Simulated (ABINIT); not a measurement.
## A GW run on NaF (Villiaumite) in ABINIT, with inputs changed

A base run on NaF (Villiaumite), then changed inputs.

Main program and level: ABINIT 10.8.3; PBE and many-body steps on it, plane waves.

The database entry behind the starting cell differs from later determinations by our own check (0.1 to 0.3 % short, probably kX units), so it need not match the best structure at ambient conditions.

### Step 1. Set-up

The structure is cubic, space group Fm-3m (No. 225). Conventional cell: a = 4.620 Å, b = 4.620 Å, c = 4.620 Å, α = 90.00°, β = 90.00°, γ = 90.00°. Nearest to Na lie 6 F at 2.31 Å. F has 6 Na at 2.31 Å nearest. Farther neighbours and most contacts between anions are not listed.

The cell and positions come from the Crystallography Open Database and are kept as given unless a step says otherwise.

### Step 2. Screening, 6×6×6 mesh, 216 bands, screening to 304.8 eV

This step: ABINIT 10.8.3; RPA screening on PBE, plane waves, norm-conserving pseudopotentials.

The RPA dielectric matrix is built and inverted for each q.

Contents of run.abi:

```
acell 3*1.0 Angstrom
rprim 
  0.000000000000 2.310000000000 2.310000000000
  2.310000000000 0.000000000000 2.310000000000
  2.310000000000 2.310000000000 0.000000000000
ntypat 2
znucl 11 9
natom 2
typat 1 2
xred 
  0.000000000000 0.000000000000 0.000000000000
  0.500000000000 0.500000000000 0.500000000000
pp_dirpath "pseudos"
pseudos "Na.upf, F.upf"
ecut 38
ngkpt 6 6 6
nshiftk 1
shiftk 0 0 0
kptopt 1
chksymbreak 0
istwfk *1
occopt 1
irdwfk 1
optdriver 3
nband 216
ecuteps 11.2
inclvkb 2
awtr 1
symchi 1
indata_prefix "in"
outdata_prefix "out"
tmpdata_prefix "tmp"
```

On the command line:

```bash
OMP_NUM_THREADS=1 mpirun -n 4 abinit run.abi > log
```

The program printed:

```text
.Version 10.8.3 of ABINIT. v10.8.2 released Aug 2026.

 Symmetries : space group Fm -3 m (#225); Bravais cF (face-center cubic)
[... echo of the input left out ...]
== DATASET  1 ==================================================================
-   mpi_nproc: 4, omp_nthreads: 1 (-1 if OMP is not activated)

--- !DatasetInfo
iteration_state: {dtset: 1, }
dimensions: {natom: 2, nkpt: 16, mband: 216, nsppol: 1, nspinor: 1, nspden: 1, mpw: 1874, }
cutoff_energies: {ecut:  38.0, pawecutdg:  -1.0, }
electrons: {nelect:   1.60000000E+01, charge:   0.00000000E+00, occopt:   1.00000000E+00, tsmear:   1.00000000E-02, }

 SCREENING: Calculation of the susceptibility and dielectric matrices

 Based on a program developped by R.W. Godby, V. Olevano, G. Onida, and L. Reining.
 Incorporated in ABINIT by V. Olevano, G.-M. Rignanese, and M. Torrent.
.Using double precision arithmetic ; gwpc =  8

[... cell and pseudopotentials left out ...]
--------------------------------------------------------------------------------

 ==== K-mesh for the wavefunctions ====
 Number of points in the irreducible wedge :    16
[... list of points left out ...]
 Together with 48 symmetry operations and time-reversal symmetry
 yields   216 points in the full Brillouin Zone.

 ==== Q-mesh for the screening function ====
 Number of points in the irreducible wedge :    16
[... list of points left out ...]
 Together with 48 symmetry operations and time-reversal symmetry
 yields   216 points in the full Brillouin Zone.

 setmesh: FFT mesh size selected  =    27x   27x   27
          total number of points  =        19683

 vcoul_init : cutoff-mode = AUXILIARY_FUNCTION
 q-points for optical limit:   1
     1)      0.000010    0.000020    0.000030

- screening: taking advantage of time-reversal symmetry
- Maximum band index for partially occupied states nbvw = 8
- Remaining bands to be divided among processors   nbcw = 208
- Number of bands treated by each node ~52

 Number of electrons calculated from density =   16.0000; Expected =   16.0000
 average of density, n =  0.096174
 r_s =    1.3540
 omega_plasma =   29.9147 [eV]

 calculating chi0 at frequencies [eV] :
  1    0.000000E+00    0.000000E+00
  2    0.000000E+00    2.991468E+01

--------------------------------------------------------------------------------
  q-point number  1        q = ( 0.000000, 0.000000, 0.000000) [r.l.u.]
--------------------------------------------------------------------------------
[... chi0 elements left out ...]
 For q-point:  0.000010 0.000020 0.000030
  dielectric constant =   1.7987
  dielectric constant without local fields =   1.9013

  Average fulfillment of the sum rule on Im[epsilon] for q-point    1 :     86.15  [%]
[... wings left out ...]
  q-point number  2        q = ( 0.166667, 0.000000, 0.000000) [r.l.u.]
--------------------------------------------------------------------------------
[... chi0 elements left out ...]
  Average fulfillment of the sum rule on Im[epsilon] for q-point    2 :     96.33  [%]

 [... 14 further q-points ...]
```

The job ended after 5.1 min (4 MPI ranks of AMD EPYC 7R43, shared host; peak memory 1.8 GiB; 21 min of CPU time).

Numbers from this step:

| Quantity | Value |
| --- | --- |
| ε∞ with local fields, on this mesh, along the program's q direction | 1.799 |
| the same without local fields | 1.901 |
| plasma frequency | 29.91 eV |
| plane waves in the screening matrix | 307 |

Local fields lower ε∞ by 5 %.

### Step 3. Base

The self-energy is evaluated for the states that the input lists, and the levels follow from it, in one-shot runs by the linearised quasiparticle equation.

This step: G0W0 on PBE, plane waves, norm-conserving pseudopotentials.

run.abi: that of step 2 with these lines changed.

```diff
@@ -23,8 +23,15 @@
 irdwfk 1
-optdriver 3
+optdriver 4
 nband 216
+gwcalctyp 0
+ecutsigx 38
+symsigma 1
+nkptgw 1
+kptgw 
+  0.0000000000 0.0000000000 0.0000000000
+bdgw 
+  6 12
 ecuteps 11.2
-inclvkb 2
-awtr 1
-symchi 1
+irdscr 1
+ppmodel 1
 indata_prefix "in"
```

The program printed:

```text
.Version 10.8.3 of ABINIT. v10.8.2 released Aug 2026.

 Symmetries : space group Fm -3 m (#225); Bravais cF (face-center cubic)
[... echo of the input left out ...]
== DATASET  1 ==================================================================
-   mpi_nproc: 4, omp_nthreads: 1 (-1 if OMP is not activated)

--- !DatasetInfo
iteration_state: {dtset: 1, }
dimensions: {natom: 2, nkpt: 16, mband: 216, nsppol: 1, nspinor: 1, nspden: 1, mpw: 1874, }
cutoff_energies: {ecut:  38.0, pawecutdg:  -1.0, }
electrons: {nelect:   1.60000000E+01, charge:   0.00000000E+00, occopt:   1.00000000E+00, tsmear:   1.00000000E-02, }

 SIGMA: Calculation of the GW corrections

 Based on a program developped by R.W. Godby, V. Olevano, G. Onida, and L. Reining.
 Incorporated in ABINIT by V. Olevano, G.-M. Rignanese, and M. Torrent.
.Using double precision arithmetic ; gwpc =  8

[... cell and pseudopotentials left out ...]
--------------------------------------------------------------------------------

 ==== K-mesh for the wavefunctions ====
 Number of points in the irreducible wedge :    16
[... list of points left out ...]
 Together with 48 symmetry operations and time-reversal symmetry
 yields   216 points in the full Brillouin Zone.

 ==== Q-mesh for screening function ====
 Number of points in the irreducible wedge :    16
[... list of points left out ...]
 Together with 48 symmetry operations and time-reversal symmetry
 yields   216 points in the full Brillouin Zone.

 vcoul_init : cutoff-mode = AUXILIARY_FUNCTION
 q-points for optical limit:   1
     1)      0.000010    0.000020    0.000030
 setmesh: FFT mesh size selected  =    36x   36x   36
          total number of points  =        46656

 Number of electrons calculated from density =   16.0000; Expected =   16.0000
 average of density, n =  0.096174
 r_s =    1.3540
 omega_plasma =   29.9147 [eV]

 === KS Band Gaps ===
  >>>> For spin  1
   Minimum direct gap =   6.3895 [eV], located at k-point      :   0.0000  0.0000  0.0000
   Fundamental gap    =   6.3895 [eV], Top of valence bands at :   0.0000  0.0000  0.0000
                                       Bottom of conduction at :   0.0000  0.0000  0.0000
 SIGMA fundamental parameters:
 PLASMON POLE MODEL  1
 number of plane-waves for SigmaX                 1837
 number of plane-waves for SigmaC and W            307
 number of plane-waves for wavefunctions          1837
 number of bands                                   216
 number of independent spin polarizations            1
 number of spinorial components                      1
 number of k-points in IBZ                          16
 number of q-points in IBZ                          16
 number of symmetry operations                      48
 number of k-points in BZ                          216
 number of q-points in BZ                          216
 number of frequencies for dSigma/dE                 9
 frequency step for dSigma/dE [eV]                0.25
 number of omega for Sigma on real axis              0
 max omega for Sigma on real axis  [eV]           0.00
 zcut for avoiding poles [eV]                     0.10

 EPSILON^-1 parameters (SCR file):
 dimension of the eps^-1 matrix on file            307
 dimension of the eps^-1 matrix used               307
 number of plane-waves for wavefunctions          1837
 number of bands                                   216
 number of q-points in IBZ                          16
 number of frequencies                               2
 number of real frequencies                          1
 number of imag frequencies                          1

 matrix elements of self-energy operator (all in [eV])

 Perturbative Calculation

--- !SelfEnergy_ee
iteration_state: {dtset: 1, }
kpoint     : [   0.000,    0.000,    0.000, ]
spin       : 1
KS_gap     :    6.390
QP_gap     :   10.660
Delta_QP_KS:    4.270
data: !SigmaeeData |
     Band     E0 <VxcDFT>   SigX SigC(E0)      Z dSigC/dE  Sig(E)    E-E0       E
        6  -1.330 -22.508 -30.235   4.179   0.822  -0.216 -25.426  -2.918  -4.248
        7  -1.330 -22.508 -30.235   4.179   0.822  -0.216 -25.426  -2.918  -4.248
        8  -1.330 -22.508 -30.235   4.179   0.822  -0.216 -25.426  -2.918  -4.248
        9   5.060  -9.465  -5.324  -2.645   0.904  -0.106  -8.113   1.352   6.412
       10  17.827  -7.169  -2.170  -3.232   0.905  -0.104  -5.569   1.600  19.427
       11  17.827  -7.169  -2.170  -3.232   0.905  -0.104  -5.569   1.600  19.427
       12  17.827  -7.169  -2.170  -3.232   0.905  -0.104  -5.569   1.600  19.427

== END DATASET(S) ==============================================================
================================================================================

 -outvars: echo values of variables after computation  --------
           etotal      0.0000000000E+00
            nband         216
             nkpt          16
          spgroup         225
 [... the other variables as echoed above ...]

 Calculation completed.
```

It took 44 s on 4 MPI ranks; peak memory 1.9 GiB.

Numbers from this step:

| Item | Value |
| --- | --- |
| G0W0 gap on the points computed | 10.66 eV |
| starting gap on the mesh | 6.390 eV |
| k of the valence top | 0, 0, 0 |
| k of the conduction bottom | 0, 0, 0 |
| Z at the valence top | 0.822 |
| Z at the conduction bottom | 0.904 |
| least direct G0W0 gap on the computed points | 10.66 eV |

The gap on the mesh goes from 6.39 eV to 10.66 eV, a correction of +4.27 eV.

### Step 4. Coulomb singularity

run.abi: that of step 3 with these lines changed.

```diff
@@ -36,2 +36,3 @@
 ppmodel 1
+gw_icutcoul 0
 indata_prefix "in"
```

The program printed:

```text
.Version 10.8.3 of ABINIT. v10.8.2 released Aug 2026.

 Symmetries : space group Fm -3 m (#225); Bravais cF (face-center cubic)
[... echo of the input left out ...]
== DATASET  1 ==================================================================
-   mpi_nproc: 4, omp_nthreads: 1 (-1 if OMP is not activated)

--- !DatasetInfo
iteration_state: {dtset: 1, }
dimensions: {natom: 2, nkpt: 16, mband: 216, nsppol: 1, nspinor: 1, nspden: 1, mpw: 1874, }
cutoff_energies: {ecut:  38.0, pawecutdg:  -1.0, }
electrons: {nelect:   1.60000000E+01, charge:   0.00000000E+00, occopt:   1.00000000E+00, tsmear:   1.00000000E-02, }

 SIGMA: Calculation of the GW corrections

 Based on a program developped by R.W. Godby, V. Olevano, G. Onida, and L. Reining.
 Incorporated in ABINIT by V. Olevano, G.-M. Rignanese, and M. Torrent.
.Using double precision arithmetic ; gwpc =  8

[... cell and pseudopotentials left out ...]
--------------------------------------------------------------------------------

 ==== K-mesh for the wavefunctions ====
 Number of points in the irreducible wedge :    16
[... list of points left out ...]
 Together with 48 symmetry operations and time-reversal symmetry
 yields   216 points in the full Brillouin Zone.

 ==== Q-mesh for screening function ====
 Number of points in the irreducible wedge :    16
[... list of points left out ...]
 Together with 48 symmetry operations and time-reversal symmetry
 yields   216 points in the full Brillouin Zone.

 === Spherical cutoff ===

  Cutoff radius .........    20.4712 [Bohr]
  Volume of the sphere ..   35934.89 [Bohr^3]
 q-points for optical limit:   1
     1)      0.000010    0.000020    0.000030
 setmesh: FFT mesh size selected  =    36x   36x   36
          total number of points  =        46656

[...]
number of q-points in BZ                          216
 number of frequencies for dSigma/dE                 9
 frequency step for dSigma/dE [eV]                0.25
 number of omega for Sigma on real axis              0
 max omega for Sigma on real axis  [eV]           0.00
 zcut for avoiding poles [eV]                     0.10

 EPSILON^-1 parameters (SCR file):
 dimension of the eps^-1 matrix on file            307
 dimension of the eps^-1 matrix used               307
 number of plane-waves for wavefunctions          1837
 number of bands                                   216
 number of q-points in IBZ                          16
 number of frequencies                               2
 number of real frequencies                          1
 number of imag frequencies                          1

 matrix elements of self-energy operator (all in [eV])

 Perturbative Calculation

--- !SelfEnergy_ee
iteration_state: {dtset: 1, }
kpoint     : [   0.000,    0.000,    0.000, ]
spin       : 1
KS_gap     :    6.390
QP_gap     :   10.852
Delta_QP_KS:    4.463
data: !SigmaeeData |
     Band     E0 <VxcDFT>   SigX SigC(E0)      Z dSigC/dE  Sig(E)    E-E0       E
        6  -1.330 -22.508 -30.259   3.867   0.836  -0.196 -25.756  -3.248  -4.577
        7  -1.330 -22.508 -30.259   3.867   0.836  -0.196 -25.756  -3.248  -4.577
        8  -1.330 -22.508 -30.259   3.867   0.836  -0.196 -25.756  -3.248  -4.577
        9   5.060  -9.465  -5.340  -2.782   0.904  -0.106  -8.251   1.215   6.275
       10  17.827  -7.169  -2.173  -3.354   0.904  -0.107  -5.685   1.484  19.311
       11  17.827  -7.169  -2.173  -3.354   0.904  -0.107  -5.685   1.484  19.311
       12  17.827  -7.169  -2.173  -3.354   0.904  -0.107  -5.685   1.484  19.311

== END DATASET(S) ==============================================================
================================================================================

 -outvars: echo values of variables after computation  --------
           etotal      0.0000000000E+00
            nband         216
             nkpt          16
          spgroup         225
 [... the other variables as echoed above ...]

 Calculation completed.
```

Run time: 42 s. Hardware: 4 MPI ranks; peak memory 1.8 GiB.

This step gave:

```yaml
g0w0_gap_on_the_points_computed: 10.85 eV
starting_gap_on_the_mesh: 6.390 eV
k_of_the_valence_top: 0, 0, 0
k_of_the_conduction_bottom: 0, 0, 0
z_at_the_valence_top: 0.836
z_at_the_conduction_bottom: 0.904
least_direct_g0w0_gap_on_the_computed_points: 10.85 eV
```

Against G0W0 in ABINIT (6×6×6 mesh, 216 bands, screening to 304.8 eV, Godby-Needs plasmon pole), the gap moves by +0.192 eV.

### Step 5. Side by side

Times are wall times on 4 MPI ranks of AMD EPYC 7R43, shared host, good to a factor of about two. A run's time includes the screening step that it read.

| run | mesh | bands | screening cutoff (eV) | DFT gap (eV) | gap on the mesh (eV) | direct (eV) | ε∞ used | time |
| --- | --- | --- | --- | --- | --- | --- | --- | --- |
| base | 6×6×6 | 216 | 304.8 | 6.390 | 10.660 | 10.660 | 1.80 | 5.9 min |
| Coulomb singularity | 6×6×6 | 216 | 304.8 | 6.390 | 10.852 | 10.852 | 1.80 | 5.8 min |

### Step 6. Outcome

| Property | Result |
| --- | --- |
| base | 10.660 eV |
| Coulomb singularity | 10.852 eV |
| known limits | not at the basis limit |

Coulomb singularity: +0.192 eV against base (keys changed: gw_icutcoul). Bands and cutoff are finite, so the gap is not at the basis limit. The miss can reach some tenths of an eV and take either sign; the mesh is an error of its own. In the G0W0 runs levels were corrected at 1 k point alone, so a gap called «on the mesh» is the least over those, and an edge elsewhere would be missed.

[Paths, hosts, dates, memory and timing lines, banners, echoed tables and standing remarks are left out of the program output.]

[Logs are printed without paths, hosts, clocks, repeated set-up lines and the standing remarks that a program may print on its own settings, such as how far it seeks lower states.]

[Runs of the session that timed out or met a known fault of the program may be left out.]

[Hosts, paths, dates, database ids (printed as entryN), source tags and the programs' standing remarks are cut or masked in the printed files.]

[G0W0 gaps are taken among the corrected bands and points alone; a level outside them can change the order at an edge.]

[Where the unnamed code stands beside ABINIT at settings called matched, ABINIT's density can come from a denser mesh and the files from another edition; pairs whose starting gaps differed by over 0.03 eV were left out, so agreement reads better than it is.]
